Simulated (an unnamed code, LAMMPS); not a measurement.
# Molecular dynamics of liquid (K,Li)2CO3 at 900 K (96 atoms)

How do the atoms of liquid (K,Li)2CO3 at 900 K (96 atoms) move, and what local order do they keep?

Method: Kohn-Sham DFT, PBE, PAW (set soft_2), plane waves, in the unnamed code.

**1. Starting point**

The cell holds 96 atoms: 16 C, 48 O, 12 K and 20 Li. Cell: a = 11.031 Å, b = 11.031 Å, c = 11.031 Å, α = 90.0°, β = 90.0°, γ = 90.0°. 12 K+, 20 Li+, 16 CO3 2- placed at random, at 1.94 g/cm³; overlaps pushed apart, then 10 ps at 1300 K with harmonic planar carbonate ions with charges +1 on C and -1 on O; Joung-Cheatham ions (J. Phys. Chem. B 112, 9020 (2008)); charges of ions scaled by 0.8. Snapshot after 20 ps at 900 K and fixed volume.

What the set-up can't give: The network of bonds at the start is that of the classical potential that made the cell, and needn't be the one that DFT or experiment would give. Only the Γ point is sampled, in a cell whose shortest periodic width is 11 Å.

**2. The classical run that made the cell**

A classical potential makes the cell.

This step: classical MD, harmonic planar carbonate ions with charges +1 on C and -1 on O; Joung-Cheatham ions (J. Phys. Chem. B 112, 9020 (2008)); charges of ions scaled by 0.8 (LAMMPS 22 Jul 2025 - Update 4).

in.lmp reads:

```
# liquid (K,Li)2CO3
units real
atom_style full
boundary p p p
bond_style harmonic
angle_style harmonic
dihedral_style opls
improper_style harmonic
special_bonds lj 0 0 0.5 coul 0 0 0.75
read_data data.lmp
neigh_modify delay 0 every 1 check yes one 4000
comm_modify cutoff 12.0
timestep 0.5
thermo_style custom step time temp pe press density
thermo_modify norm yes
# push overlapping molecules apart
pair_style soft 2.6
pair_coeff * * 0.0
variable a equal ramp(1,60)
fix ad all adapt 1 pair soft a * * v_a
velocity all create 1300 758277 mom yes dist gaussian
fix lim all nve/limit 0.03
fix lan all langevin 1300 1300 50 758278 zero yes
thermo 1000
run 3000 post no
unfix ad
pair_style lj/cut/coul/long 9.0
pair_modify mix arithmetic tail yes
pair_coeff 1 1 0.0860 3.4000   # C
pair_coeff 2 2 0.1553 3.1660   # O
pair_coeff 3 3 0.4297 2.8384   # K
pair_coeff 4 4 0.3367 1.4094   # Li
kspace_style pppm 1.0e-4
thermo 100
# [... 16 lines left out ...]
compute msd all msd com yes
thermo 5000
fix md all nvt temp 900 900 100
run 20000 post no
print "== T900: mean square displacement over the hold $(c_msd[4]:%.2f) A^2"
unfix md
uncompute msd
write_dump all custom T900.dump id type xs ys zs modify sort id
```

The run is started by

```
lmp -in in.lmp -log none -nocite
```

Numbers of over 12 decimals in the logs are rounded to 6 here.

What it wrote:

```text
LAMMPS (22 Jul 2025 - Update 4)
Reading data file ...
  orthogonal box = (0 0 0) to (11.03082 11.03082 11.03082)
  96 atoms
  orthogonal box = (0 0 0) to (11.03082 11.03082 11.03082)
  48 bonds
  48 angles
  16 impropers
   Step          Time           Temp          PotEng         Press         Density
         0   0              1300           0.11261519     14362.476      1.9399991
      1000   500            1174.8495      3.1683514      30878.794      1.9399991
      2000   1000           1557.3853      2.4835484      64367.914      1.9399991
      3000   1500           1339.2473      2.3863505      55680.804      1.9399991
PPPM initialization ...
  G vector (1/distance) = 0.31446613
  grid = 8 8 8
  estimated relative force accuracy = 5.3590558e-05
   Step          Time           Temp          PotEng         Press         Density
[... 14 lines left out ...]
   Step          Time           Temp          PotEng         Press         Density
      2000   1000           1450.9251     -54.977801      2418.2279      1.9399991
      2500   1500           1358.4088     -54.940708      4568.6481      1.9399991
[... 4 lines left out ...]
   Step          Time           Temp          PotEng         Press         Density
[... 4 lines left out ...]
   Step          Time           Temp          PotEng         Press         Density
[... 2 lines left out ...]
     25000   24000          875.85044     -55.655208      15095.342      1.9399991
     30000   29000          954.50509     -55.789951      17822.251      1.9399991
     35000   34000          933.88831     -55.943027      8356.0151      1.9399991
     37000   36000          969.01362     -56.398167      7916.4169      1.9399991
== T900: mean square displacement over the hold 13.62 A^2
```

The input also reads data.lmp (atoms, bonds and types; not printed here).

**3. Single point at the start**

A single point comes first, to see the forces before anything moves.

input.yaml reads:

```yaml
crystal:
  lattice:
    - [11.03082, 0.0, 0.0]
    - [0.0, 11.03082, 0.0]
    - [0.0, 0.0, 11.03082]
  atoms:
    - { symbol: C, position: [0.61675, 0.63059, 0.62191] }
    - { symbol: O, position: [0.66389, 0.53052, 0.61129] }
    - { symbol: O, position: [0.55863, 0.65839, 0.52445] }
    - { symbol: O, position: [0.64813, 0.69836, 0.70633] }
    - { symbol: C, position: [0.5764, 0.16003, 0.22386] }
    - { symbol: O, position: [0.69054, 0.17775, 0.212] }
    - { symbol: O, position: [0.50008, 0.22794, 0.18016] }
    - { symbol: O, position: [0.55788, 0.07411, 0.29053] }
    - { symbol: C, position: [0.45061, 0.4563, 0.83881] }
    - { symbol: O, position: [0.56772, 0.4282, 0.84699] }
    - { symbol: O, position: [0.38983, 0.39007, 0.77386] }
    - { symbol: O, position: [0.39778, 0.52728, 0.90737] }
    - { symbol: C, position: [0.83282, 0.29481, 0.80581] }
    - { symbol: O, position: [0.79784, 0.214, 0.88892] }
    - { symbol: O, position: [0.84347, 0.40617, 0.82305] }
    - { symbol: O, position: [0.82515, 0.26166, 0.69236] }
    - { symbol: C, position: [0.95136, 0.578, 0.11166] }
    - { symbol: O, position: [0.89735, 0.48305, 0.08795] }
    - { symbol: O, position: [0.90247, 0.67752, 0.16589] }
    - { symbol: O, position: [0.06228, 0.56747, 0.10028] }
    - { symbol: C, position: [0.12552, 0.2515, 0.64187] }
    - { symbol: O, position: [0.08062, 0.18798, 0.56479] }
    - { symbol: O, position: [0.14436, 0.3552, 0.62501] }
    - { symbol: O, position: [0.16862, 0.19947, 0.73143] }
    - { symbol: C, position: [0.94925, 0.70326, 0.82066] }
    - { symbol: O, position: [0.84488, 0.71072, 0.86533] }
    - { symbol: O, position: [0.01489, 0.60789, 0.82428] }
    - { symbol: O, position: [0.99655, 0.79847, 0.77443] }
    - { symbol: C, position: [0.84123, 0.38855, 0.39293] }
    - { symbol: O, position: [0.73665, 0.41595, 0.34306] }
    - { symbol: O, position: [0.90018, 0.47038, 0.44279] }
    - { symbol: O, position: [0.88177, 0.28841, 0.39657] }
    - { symbol: C, position: [0.53791, 0.20149, 0.55448] }
    - { symbol: O, position: [0.57535, 0.13811, 0.63465] }
    - { symbol: O, position: [0.42905, 0.19448, 0.53461] }
    - { symbol: O, position: [0.59683, 0.299, 0.52679] }
    - { symbol: C, position: [0.55654, 0.71857, 0.22418] }
    - { symbol: O, position: [0.50829, 0.62296, 0.24456] }
    - { symbol: O, position: [0.62519, 0.71452, 0.13135] }
    - { symbol: O, position: [0.54613, 0.8167, 0.28229] }
    - { symbol: C, position: [0.14292, 0.26567, 0.03324] }
    - { symbol: O, position: [0.1218, 0.27515, 0.15081] }
    - { symbol: O, position: [0.08917, 0.32049, 0.94737] }
    - { symbol: O, position: [0.24522, 0.23107, 0.00307] }
    - { symbol: C, position: [0.25307, 0.51599, 0.40633] }
    - { symbol: O, position: [0.16868, 0.44202, 0.38383] }
    - { symbol: O, position: [0.35051, 0.46796, 0.45247] }
    - { symbol: O, position: [0.2493, 0.61086, 0.35602] }
    - { symbol: C, position: [0.67258, 0.9612, 0.94403] }
    - { symbol: O, position: [0.76512, 0.9393, 0.01585] }
    - { symbol: O, position: [0.69322, 0.9575, 0.83663] }
    - { symbol: O, position: [0.58366, 0.02001, 0.98208] }
    - { symbol: C, position: [0.85856, 0.93312, 0.51673] }
    - { symbol: O, position: [0.91051, 0.99523, 0.4415] }
    - { symbol: O, position: [0.80519, 0.97955, 0.61014] }
    - { symbol: O, position: [0.89238, 0.82354, 0.52513] }
    - { symbol: C, position: [0.30761, 0.91786, 0.54638] }
    - { symbol: O, position: [0.28601, 0.88044, 0.65044] }
    - { symbol: O, position: [0.24152, 0.99284, 0.50741] }
    - { symbol: O, position: [0.34954, 0.85646, 0.45488] }
    - { symbol: C, position: [0.25159, 0.97518, 0.08452] }
    - { symbol: O, position: [0.3474, 0.97035, 0.15274] }
    - { symbol: O, position: [0.26873, 0.97053, 0.96944] }
    - { symbol: O, position: [0.14751, 0.98045, 0.1448] }
    - { symbol: K, position: [0.65916, 0.42667, 0.09849] }
    - { symbol: K, position: [0.0419, 0.0757, 0.88574] }
    - { symbol: K, position: [0.5531, 0.90355, 0.60031] }
    - { symbol: K, position: [0.36421, 0.07122, 0.79662] }
    - { symbol: K, position: [0.75398, 0.6519, 0.37938] }
    - { symbol: K, position: [0.49181, 0.752, 0.93744] }
    - { symbol: K, position: [0.16048, 0.67748, 0.61878] }
    - { symbol: K, position: [0.96813, 0.09309, 0.22692] }
    - { symbol: K, position: [0.3235, 0.45034, 0.11179] }
    - { symbol: K, position: [0.27824, 0.23549, 0.3424] }
    - { symbol: K, position: [0.1102, 0.79972, 0.34687] }
    - { symbol: K, position: [0.10799, 0.79119, 0.99492] }
    - { symbol: Li, position: [0.84514, 0.4755, 0.61442] }
    - { symbol: Li, position: [0.06445, 0.95256, 0.56525] }
    [... 12 atom lines left out ...]
    - { symbol: Li, position: [0.80846, 0.75808, 0.03797] }
    - { symbol: Li, position: [0.91105, 0.1483, 0.5676] }
    - { symbol: Li, position: [0.65918, 0.26657, 0.37394] }
    - { symbol: Li, position: [0.59345, 0.96107, 0.17006] }
    - { symbol: Li, position: [0.70382, 0.52792, 0.78071] }
    - { symbol: Li, position: [0.54277, 0.47428, 0.46535] }
kpoints:
  mp_grid: { grid: [1, 1, 1] }
hamiltonian:
  xc: pbe
scf:
  occupations: { method: fermi_dirac, width: 0.078 }
output:
  forces: true
  stress: true
```

The run is started by

```
dft run input.yaml --threads 4 --pin off --max-ram 8192MiB --backend cpu --events-out ev --progress --plain --runs-dir out
```

What it wrote:

```text
Engine: dft, aarch64-unknown-linux-gnu
Pseudopotentials: kind: paw
Pseudopotential: C, paw, valence charge 4, recommended cutoff 420 eV (normal), C.paw
Pseudopotential: O, paw, valence charge 6, recommended cutoff 420 eV (normal), O.paw
Pseudopotential: K, paw, valence charge 9, recommended cutoff 420 eV (normal), K.paw
Pseudopotential: Li, paw, valence charge 3, recommended cutoff 420 eV (normal), Li.paw
Functional definition: PBE
  parameter kappa = 0.804
  parameter beta = 0.066725
  exchange = pbe_x(kappa = kappa, mu = beta*pi^2/3)
  correlation = pbe_c(beta = beta)
Crystal: 96 atoms, lattice volume = 1342.219 Å³
Basis set: ecut = 420 eV, 26145 PW (Γ), exchange–correlation on 150×150×150 points (8 copies of the dense FFT grid, shifted against one another)
Bands: 356, of which v1, the nominal top of the filled ones, is band 260 counted from 1 (259 counted from 0)
Symmetry: 1 space group operations
Space group: P1 (ITA 1), of the structure as read, at distance tolerance 1.1e-4 Å
k-points: 1
Non-local potential: C, projectors of the file, l = 0: 2, l = 1: 2, l = 2: 1
Non-local potential: O, projectors of the file, l = 0: 2, l = 1: 2, l = 2: 1
Non-local potential: K, projectors of the file, l = 0: 3, l = 1: 2, l = 2: 2
Non-local potential: Li, projectors of the file, l = 0: 3, l = 1: 2, l = 2: 1
PAW form: soft (Blöchl's): semilocal exchange-correlation on the pseudo side does not see the compensation charge
PAW one-centre angular grid: C, 110 points (default); XC on 64 Gauss nodes
PAW one-centre angular grid: O, 110 points (default); XC on 64 Gauss nodes
PAW one-centre angular grid: K, 110 points (default); XC on 64 Gauss nodes
PAW one-centre angular grid: Li, 110 points (default); XC on 64 Gauss nodes
Initial density: superposition of atomic densities (neutral atoms: chi_scale 0, normalization atom), corrected by the library's trained network
Initial wavefunctions: pseudopotential atomic-orbital guess
Functional: x = pbe(κ = 0.804, μ = 0.219515), c = pbe(β = 0.066725)
SCF iter   1: F=—  HF=-53836.178941 eV  |F-HF|=—  |Δ(HF+E_count)|=         —  Δρ=2.73e-3  dr2=1.35e-1  ethr=1.77e-3  ⟨swp⟩=6.0  Hψ=1538  notcnv=0  defer=47
preconditioner: auto → Resta (q_TF=auto, 2.329 Å⁻¹)  ε∞=2.9  [insulator: Δε(μ)=2.789 eV  Ē_g=15.742 eV  σ=0.078 eV  W_gap=1.00  n_scr=256 (ndim 8)  ℏωp=21.6 eV  f_vac=0.189  D(μ)=0.00/eV (n_scr^D=0)  ε∞_Penn≈2.9]
SCF iter   2: F=—  HF=-53836.164782 eV  |F-HF|=—  |Δ(HF+E_count)|=   1.42e-2  Δρ=1.33e-3  dr2=2.78e-2  ethr=2.59e-5  ⟨swp⟩=2.0  Hψ=633  notcnv=0  defer=66
SCF iter   3: F=—  HF=-53836.171302 eV  |F-HF|=—  |Δ(HF+E_count)|=   6.52e-3  Δρ=5.85e-4  dr2=9.03e-3  ethr=5.34e-6  ⟨swp⟩=2.0  Hψ=492  notcnv=0  defer=11
automatic band count: iteration 3 solves 301 bands in place of 356: the levels show a gap, and the empty bands left out lie too high to hold charge; the band table lists the bands solved (type scf.n_extra_bands for more)
SCF iter   4: F=—  HF=-53836.172173 eV  |F-HF|=—  |Δ(HF+E_count)|=   8.71e-4  Δρ=2.56e-4  dr2=1.19e-3  ethr=1.74e-6  ⟨swp⟩=2.0  Hψ=460  notcnv=0  defer=11
SCF iter   5: F=—  HF=-53836.172172 eV  |F-HF|=—  |Δ(HF+E_count)|=   2.25e-7  Δρ=1.32e-4  dr2=2.05e-4  ethr=2.29e-7  ⟨swp⟩=2.0  Hψ=491  notcnv=0  defer=11
SCF iter   6: F=—  HF=-53836.172151 eV  |F-HF|=—  |Δ(HF+E_count)|=   2.19e-5  Δρ=4.56e-5  dr2=2.40e-5  ethr=3.94e-8  ⟨swp⟩=2.0  Hψ=495  notcnv=0  defer=11
SCF iter   7: F=—  HF=-53836.169815 eV  |F-HF|=—  |Δ(HF+E_count)|=   2.34e-3  Δρ=1.55e-5  dr2=2.94e-6  ethr=4.61e-9  ⟨swp⟩=2.0  Hψ=561  notcnv=0  defer=30
SCF iter   8: F=—  HF=-53836.169817 eV  |F-HF|=—  |Δ(HF+E_count)|=   1.24e-6  Δρ=8.15e-6  dr2=7.95e-7  ethr=5.66e-10  ⟨swp⟩=2.0  Hψ=495  notcnv=0  defer=30
SCF iter   9: F=-53836.169817 eV  HF=-53836.169817 eV  |F-HF|=4.19e-8  |Δ(HF+E_count)|=   2.58e-7  Δρ=2.06e-6  dr2=6.24e-8  ethr=1.92e-11  ⟨swp⟩=3.0  Hψ=1192  notcnv=0
SCF 1 converged in 9 iterations: F = -53836.169817 eV  dr2 = 6.24e-8
  greatest PAW one-centre occupation: 1.000 electrons in one spin orbital (limit 2), on the Li atom at site 92 (counted from 0), in its partial waves of l = 0
SCF converged after 9 iterations
Free energy (F): -53836.169817 eV
Harris-Foulkes:  -53836.169817 eV  (|F-HF|=4.19e-8)
Internal energy: -53836.169817 eV  (E = F + TS)
E sigma→0 (E₀):  -53836.169817 eV
Entropy (-TS):   -0.000000 eV (-0.000 meV/atom)
Fermi energy:    4.523399 eV
--- Per-component energies (eV) ---
  E_band       = -5049.022104
  E_kinetic    = 13488.483255
  E_local      = -39435.990835  (includes V_loc(G=0)·N_el)
  E_nonlocal   = 2258.006741
  E_hartree    = 14424.886023
  E_xc         = -6164.043709
  E_vxc        = -7746.203675  (∫ρ·V_xc dr)
  E_paw        = -19012.628711  (= ΣΔE_a)
  E_vpaw       = -2463.209684  (= ΣTr[D̂ρ^β])
  E_aug_tail   = 0.120772  (compensation charges beyond the density's cutoff)
  E_ewald      = -19395.003352
  E_smearing   = -0.000000  (= −TS)
  E_closure    = -0.000000  (closes the sum)
  Σ components = -53836.169817   (vs F -53836.169817, Δ=0.00e0)
--- Forces (eV/Å), atoms counted from 1 ---
  atom   1  C     -0.42085023     2.15462492    -3.23257108
  atom   2  O      3.02761576    -6.27805774     0.89372621
  atom   3  O     -2.04994735     1.83148003    -0.39957020
  atom   4  O     -0.49784677     2.23157813     2.36810983
  atom   5  C      3.18587278     0.72187434    -0.19462637
  atom   6  O      3.06929735     1.65550231    -2.29534335
  atom   7  O     -3.67708194     2.57006688    -2.26266150
  atom   8  O     -3.49800835    -4.90472011     3.58533715
  atom   9  C      3.28509708    -0.96306874     1.98948607
  atom  10  O      0.36898731     1.14867145    -0.16338506
  atom  11  O     -2.91954406    -3.20548653    -4.51686284
  atom  12  O     -0.61851191     3.09312371     2.15790627
  atom  13  C     -2.64331111    -1.29633489    -0.66065639
  atom  14  O      1.14935101     0.33715815    -0.32367140
[...]
atom  95  Li     0.09237319     0.02153957     1.01100737
  atom  96  Li     0.11692765    -0.00227686     0.11277965
  max |Σ_I F_I| component: 9.72e-5 eV/Å
--- Stress (GPa, compression-positive) ---
        6.757914      -0.385108       0.905878
       -0.385106      10.579686      -1.110212
        0.905878      -1.110211       5.675430
  P = ⅓ Tr σ = 7.6710 GPa (76.710 kbar)
```

It took 16 s on 4 threads of Arm Neoverse V1, shared host; peak memory 1.6 GiB; 53 s of CPU time.

The column dr2 measures how far the density is from self-consistency, as an energy; F and HF (Harris–Foulkes) agree once it is small.

Numbers from this run:

* free energy: -53836.1698 eV
* free energy per atom: -560.7934 eV/atom
* SCF cycles: 9
* pressure: 7.671 GPa
* r.m.s. force component: 2.284 eV/Å
* longest force: 10.5 eV/Å
* Fermi energy: 4.523 eV

The r.m.s. force component of 2.3 eV/Å and the pressure of 7.7 GPa set the starting point.

Length of the force by element:

```csv
element,coordination,atoms,mean length of the force (eV/Å),spread,least,most
C,all,16,4.02,1.05,1.44,5.59
K,all,12,0.612,0.269,0.168,1.10
Li,all,20,0.655,0.246,0.163,1.03
O,all,48,4.35,2.51,0.519,10.5
```

(Part 1 of 3 ends here.)

[Logs are printed without paths, hosts, clocks, repeated set-up lines and the standing remarks that a program may print on its own settings, such as how far it seeks lower states.]

[Hosts, paths, dates, database ids (printed as entryN), source tags and the programs' standing remarks are cut or masked in the printed files.]
